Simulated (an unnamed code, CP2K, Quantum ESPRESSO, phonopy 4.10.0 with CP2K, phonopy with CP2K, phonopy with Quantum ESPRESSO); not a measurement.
# Ho (P6_3/mmc): zone-centre modes from displaced atoms, part 2 of 2

Is this structure of Ho (P6_3/mmc) stable at the zone centre, and do the programs agree?

unnamed code; DFT PBE, scalar-relativistic, plane waves, norm-conserving pseudopotentials, 4f in core (first level; the others are named where they enter).

So far. Step 4 (Tight relaxation): The pressure is down to 2.9e-4 GPa, small enough for phonons. Step 5 (Reference phonons by linear response): The lowest optical mode at Γ lies at 67 cm⁻¹.

## 6. Displaced cells, CP2K GFN1-xTB

At the zone centre all cells move alike, so single atoms of the unit cell are moved, by 0.03 Å along the few directions that symmetry leaves unlike. Extended tight binding keeps a minimal basis and fitted matrix elements, to save cost against DFT; its parameters were fitted to molecules.

This step: GFN1-xTB tight binding, periodic (CP2K 2026.2).

Contents of forces.py:

```python
import os
import numpy as np
from ase.io import read, write
from ase.calculators.cp2k import CP2K
from glob import glob

INP = '''&FORCE_EVAL
 &DFT
  &QS
   METHOD xTB
   EPS_DEFAULT 1E-12
   &XTB
    GFN_TYPE 1
    DO_EWALD T
    CHECK_ATOMIC_CHARGES F
   &END
  &END
  &POISSON
   &EWALD
    EWALD_TYPE SPME
    ALPHA 1.0
    GMAX 75
   &END
  &END
  &KPOINTS
   SCHEME MONKHORST-PACK 12 12 6
   GAMMA_CENTERED T
  &END
  &SCF
   EPS_SCF 1E-6
   SCF_GUESS ATOMIC
   ADDED_MOS 8
   &DIAGONALIZATION
   &END
   &MIXING
    METHOD BROYDEN_MIXING
    ALPHA 0.2
    NBUFFER 10
   &END
   &SMEAR
    METHOD FERMI_DIRAC
    ELECTRONIC_TEMPERATURE 1160
   &END
  &END
 &END
&END'''

def calculator(label):
    return CP2K(command='mpirun -n 2 cp2k.psmp -s', label=label, xc=None, basis_set=None, basis_set_file=None, potential_file=None,
                pseudo_potential=None, cutoff=None, max_scf=200, poisson_solver=None, stress_tensor=False, print_level='MEDIUM', inp=INP)

forces = []
for name in sorted(glob('POSCAR-*')):
    atoms = read(name, format='vasp')
    atoms.calc = calculator(name.replace('POSCAR', 'disp'))
    forces.append(atoms.get_forces())
    print(name, 'energy', round(atoms.get_potential_energy(), 6), 'eV  largest force', round(float(abs(forces[-1]).max()), 5), 'eV/A', flush=True)
    atoms.calc.close()
np.save('forces.npy', np.array(forces))
```

Contents of POSCAR:

```
Ho
 1.0000000000000000
     3.5941014324327480    0.0000000000000000    0.0000000000000000
    -1.7970507162163740    3.1125831442648004   -0.0000000000000000
    -0.0000000000000000   -0.0000000000000000    5.5531344202712560
 Ho 
   2
Direct
  0.3333333333333332  0.6666666666666665  0.2500000000000000
  0.6666666666666664  0.3333333333333333  0.7499999999999999
```

Contents of displace.py:

```python
import phonopy
from phonopy.interface.calculator import read_crystal_structure, write_supercells_with_displacements

cell, info = read_crystal_structure('POSCAR', interface_mode='vasp')
ph = phonopy.Phonopy(cell, supercell_matrix=[1, 1, 1], primitive_matrix='P')
ph.generate_displacements(distance=0.03)
write_supercells_with_displacements('vasp', ph.supercell, ph.supercells_with_displacements)
ph.save('phonopy_disp.yaml')
print(len(ph.supercells_with_displacements), 'displaced supercells of', len(ph.supercell), 'atoms')
```

The run is started by

```console
python displace.py
python forces.py
```

Log:

```text
POSCAR-001 energy -41.160202 eV  largest force 0.05086 eV/A
```

The largest force component is 0.051 eV/Å.

## 7. Force constants by phonopy, CP2K GFN1-xTB

Forces over shifts give the constants, symmetry fills in the rest, and the drift of the forces is removed so that the acoustic modes vanish at Γ.

Contents of phonons.py:

```python
import numpy as np
import phonopy

ph = phonopy.load('phonopy_disp.yaml', produce_fc=False, is_nac=False)
f = np.load('forces.npy')
ph.forces = f - f.mean(axis=1, keepdims=True)
ph.produce_force_constants()
ph.symmetrize_force_constants()
ph.run_qpoints([[0, 0, 0]])
print('THz', np.round(ph.qpoints.frequencies[0], 3))
ph.set_irreps([0, 0, 0], degeneracy_tolerance=0.05)
ph.show_irreps()
```

The run is started by

```console
python phonons.py
```

Log:

```text
THz [0.    0.    0.    1.026 1.026 2.446]

-------------------------------
  Irreducible representations
-------------------------------
q-point: [0. 0. 0.]
Point group: 6/mmm
Point group at q-point: 6/mmm

Original rotation matrices:

     1         2         3         4         5         6
 --------  --------  --------  --------  --------  --------
  1  0  0  -1  0  0   1 -1  0  -1  1  0   0 -1  0   0  1  0
  0  1  0   0 -1  0   1  0  0  -1  0  0   1 -1  0  -1  1  0
  0  0  1   0  0 -1   0  0  1   0  0 -1   0  0  1   0  0 -1

     7         8         9        10        11        12
 --------  --------  --------  --------  --------  --------
 -1  0  0   1  0  0  -1  1  0   1 -1  0   0  1  0   0 -1  0
  0 -1  0   0  1  0  -1  0  0   1  0  0  -1  1  0   1 -1  0
  0  0  1   0  0 -1   0  0  1   0  0 -1   0  0  1   0  0 -1

    13        14        15        16        17        18
 --------  --------  --------  --------  --------  --------
  0 -1  0   0  1  0  -1  0  0   1  0  0  -1  1  0   1 -1  0
 -1  0  0   1  0  0  -1  1  0   1 -1  0   0  1  0   0 -1  0
  0  0 -1   0  0  1   0  0 -1   0  0  1   0  0 -1   0  0  1

    19        20        21        22        23        24
 --------  --------  --------  --------  --------  --------
  0  1  0   0 -1  0   1  0  0  -1  0  0   1 -1  0  -1  1  0
  1  0  0  -1  0  0   1 -1  0  -1  1  0   0 -1  0   0  1  0
  0  0 -1   0  0  1   0  0 -1   0  0  1   0  0 -1   0  0  1

Transformation matrix:

 1.000  0.000  0.000
 0.000  1.000  0.000
 0.000  0.000  1.000

Rotation matrices after transformation matrix:

     E         i        C6        S3        C3        S6
 --------  --------  --------  --------  --------  --------
  1  0  0  -1  0  0   1 -1  0  -1  1  0   0 -1  0   0  1  0
  0  1  0   0 -1  0   1  0  0  -1  0  0   1 -1  0  -1  1  0
  0  0  1   0  0 -1   0  0  1   0  0 -1   0  0  1   0  0 -1

    C2        sgh       C3        S6        C6        S3
 --------  --------  --------  --------  --------  --------
 -1  0  0   1  0  0  -1  1  0   1 -1  0   0  1  0   0 -1  0
  0 -1  0   0  1  0  -1  0  0   1  0  0  -1  1  0   1 -1  0
  0  0  1   0  0 -1   0  0  1   0  0 -1   0  0  1   0  0 -1

   C2''       sgv       C2'       sgd      C2''       sgv
 --------  --------  --------  --------  --------  --------
  0 -1  0   0  1  0  -1  0  0   1  0  0  -1  1  0   1 -1  0
 -1  0  0   1  0  0  -1  1  0   1 -1  0   0  1  0   0 -1  0
  0  0 -1   0  0  1   0  0 -1   0  0  1   0  0 -1   0  0  1

    C2'       sgd      C2''       sgv       C2'       sgd
 --------  --------  --------  --------  --------  --------
  0  1  0   0 -1  0   1  0  0  -1  0  0   1 -1  0  -1  1  0
  1  0  0  -1  0  0   1 -1  0  -1  1  0   0 -1  0   0  1  0
  0  0 -1   0  0  1   0  0 -1   0  0  1   0  0 -1   0  0  1

Character table:

  1 (  -0.000): Not found. Try adjusting tolerance value in IRREPS.
    ( 3,   0.0) ( 3, 180.0) ( 2,   0.0) ( 2, 180.0) ( 0,   0.0) ( 0,   0.0)
    ( 1, 180.0) ( 1,   0.0) ( 0,   0.0) ( 0,   0.0) ( 2,   0.0) ( 2, 180.0)
    ( 1, 180.0) ( 1,   0.0) ( 1, 180.0) ( 1,   0.0) ( 1, 180.0) ( 1,   0.0)
    ( 1, 180.0) ( 1,   0.0) ( 1, 180.0) ( 1,   0.0) ( 1, 180.0) ( 1,   0.0)

  4 (   1.026): E2g
    ( 2,   0.0) ( 2,   0.0) ( 1, 180.0) ( 1, 180.0) ( 1, 180.0) ( 1, 180.0)
    ( 2,   0.0) ( 2,   0.0) ( 1, 180.0) ( 1, 180.0) ( 1, 180.0) ( 1, 180.0)
    ( 0,   0.0) ( 0,   0.0) ( 0,   0.0) ( 0,   0.0) ( 0,   0.0) ( 0,   0.0)
    ( 0,   0.0) ( 0,   0.0) ( 0,   0.0) ( 0,   0.0) ( 0,   0.0) ( 0,   0.0)

  6 (   2.446): B1g
    ( 1,   0.0) ( 1,   0.0) ( 1, 180.0) ( 1, 180.0) ( 1,   0.0) ( 1,   0.0)
    ( 1, 180.0) ( 1, 180.0) ( 1,   0.0) ( 1,   0.0) ( 1, 180.0) ( 1, 180.0)
    ( 1, 180.0) ( 1, 180.0) ( 1,   0.0) ( 1,   0.0) ( 1, 180.0) ( 1, 180.0)
    ( 1,   0.0) ( 1,   0.0) ( 1, 180.0) ( 1, 180.0) ( 1,   0.0) ( 1,   0.0)
```

Worked out from the results:

```
highest optical zone-centre mode (no LO-TO term) : 81.6 cm⁻¹
lowest optical zone-centre mode                  : 34.24 cm⁻¹
```

No LO-TO term; unit eigenvectors of the mass-weighted matrix. Modes at Γ:

```csv
mode,frequency (cm⁻¹)
1,0.0
2,0.0
3,0.0
4,34.2
5,34.2
6,81.6
```

Displacements in mode 5 (34.2 cm⁻¹), the largest set to 1:
```
Ho1  0.00  1.00  0.00
Ho2  0.00 -1.00  0.00
```

Displacements in mode 6 (81.6 cm⁻¹), the largest set to 1:
```
Ho1  0.00  0.00 -1.00
Ho2  0.00  0.00  1.00
```

The highest optical mode goes from 115 cm⁻¹ in the first level to 82 cm⁻¹ in the same cell, which was relaxed with PBE and not with GFN1-xTB.

## 8. Side by side: unnamed-code PBE and CP2K GFN1-xTB

Modes are matched by rank at each shared wavevector, so modes of unlike symmetry can be paired where their order differs.

Numbers from this step:

- root-mean-square difference: 32.8 cm⁻¹
- largest difference: 33.52 cm⁻¹

Mode numbers are those of the first run; the acoustic modes at Γ are left out. Frequencies side by side, by row:

```csv
q (reciprocal lattice),mode,unnamed-code PBE (cm⁻¹),CP2K GFN1-xTB (cm⁻¹)
0 0 0,4,66.68,34.24
0 0 0,5,66.68,34.24
0 0 0,6,115.1,81.6
```

The largest difference on the solved modes is 33.5 cm⁻¹, 29 % of the first level's highest frequency, between 115 and 82 cm⁻¹ as paired by rank.

## 9. The ladder

Results are set side by side.

Optical modes at the zone centre, no LO-TO term; the CPU times of displaced-cell rows hold their relaxation where they had one. Levels:

```csv
level,volume (Å³/atom),highest (cm⁻¹),median (cm⁻¹),lowest optical (cm⁻¹),imaginary modes,CPU time (s)
unnamed-code PBE,31.06,115.1,66.7,66.7,0,52.6
CP2K GFN1-xTB,31.06,81.6,34.2,34.2,0,-
```

The highest mode spans 81.6 to 115.1 cm⁻¹ over the rows.

## 10. Summary of results

```yaml
space_group_after_relaxation: P6_3/mmc
volume_per_atom: 31.1 Å³
highest_and_lowest_optical_mode_dft_pbe: 115 and 67 cm⁻¹
highest_and_lowest_optical_mode_cp2k_gfn1_xtb: 82 and 34 cm⁻¹
highest_optical_zone_centre_mode_no_lo_to_term_first_level: 115.1 cm⁻¹
```

In words: With unnamed-code PBE the optical modes of Ho at the zone centre run from 67 to 115 cm⁻¹, so it is stable at Γ. In the first level's cell, CP2K GFN1-xTB misses unnamed-code PBE by 28 % of its highest frequency (root mean square). Where modes are paired by rank, a crossing of modes can hide larger changes than these shares show. Run on this crystal but set aside and not shown: Quantum ESPRESSO PBE (its cell was relaxed at a cutoff where Pulay stress shrinks it; it missed the first level by 0.79 % in the root mean square). No row of the table has an imaginary mode at the zone centre; other wavevectors were not solved. Fitted and semiempirical models are trusted only near the systems that they were fitted to. These are harmonic frequencies at zero temperature: anharmonic shifts and linewidths and thermal expansion are left out. Spin-orbit coupling is left out, which can matter for the heavy elements here. In a metal the frequencies hang on the k mesh and the smearing, most of all near Kohn anomalies. The 4f electrons are frozen in the core as for a trivalent ion, so their moments and any magnetic order are left out. The electrons are smeared by 0.0999611 eV in the forces, which acts like an electron temperature; in a metal or semimetal, modes can move by several per cent with it and with the k mesh.

[Host names and launcher messages were left out of these logs when they were recorded.]

[Logs are printed without paths, hosts, clocks, repeated set-up lines and the standing remarks that a program may print on its own settings, such as how far it seeks lower states.]

[Hosts, paths, dates, database ids (printed as entryN), source tags and the programs' standing remarks are cut or masked in the printed files.]

[This study's Quantum ESPRESSO runs used version 7.5.]
